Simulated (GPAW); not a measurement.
Planning a run of GPAW 26.7.0 on SnO (Romarchite). The input:

```python
import json
import numpy as np
from gpaw.mpi import world
from ase import Atoms
from gpaw import GPAW, PW, FermiDirac

atoms = Atoms(['Sn', 'Sn', 'O', 'O'],
    cell=[[3.7986000000, 0.0000000000, 0.0000000000],
      [0.0000000000, 3.7986000000, 0.0000000000],
      [0.0000000000, 0.0000000000, 4.8408000000]],
    scaled_positions=[[0.5000000000, 0.0000000000, 0.2369000000],
      [0.0000000000, 0.5000000000, 0.7631000000],
      [0.0000000000, 0.0000000000, 0.0000000000],
      [0.5000000000, 0.5000000000, 0.0000000000]],
    pbc=(True, True, True))
calc = GPAW(mode=PW(600),
    xc='LDA',
    kpts={'size': (6, 6, 6), 'gamma': True},
    occupations=FermiDirac(0.001),
    nbands=-8,
    convergence={'density': 1e-6, 'bands': -3},
    maxiter=100,
    txt='gs.txt')
atoms.calc = calc
res = {'energy': atoms.get_potential_energy()}
kpts = calc.get_ibz_k_points()
res['kpts'] = kpts
res['eigenvalues'] = [calc.get_eigenvalues(kpt=k) for k in range(len(kpts))]
res['n_electrons'] = calc.get_number_of_electrons()
calc.write('gs.gpw')

if world.rank == 0:
    with open('result.json', 'w') as f:
        json.dump(res, f, default=lambda x: x.tolist())
```

```sh
mpirun -n 4 gpaw python run.py
```

Estimate wall time and host memory on 4 MPI ranks of Arm Neoverse V1, shared host.

It took 17 s; on shared hardware allow 8.3 s to 33 s. Peak host memory was 0.74 GiB.

[Paths, hosts, dates, memory and timing lines, banners, echoed tables and standing remarks are left out of the program output.]

[Logs are printed without paths, hosts, clocks, repeated set-up lines and the standing remarks that a program may print on its own settings, such as how far it seeks lower states.]

[Runs of the session that timed out or met a known fault of the program may be left out.]

[Hosts, paths, dates, database ids (printed as entryN), source tags and the programs' standing remarks are cut or masked in the printed files.]
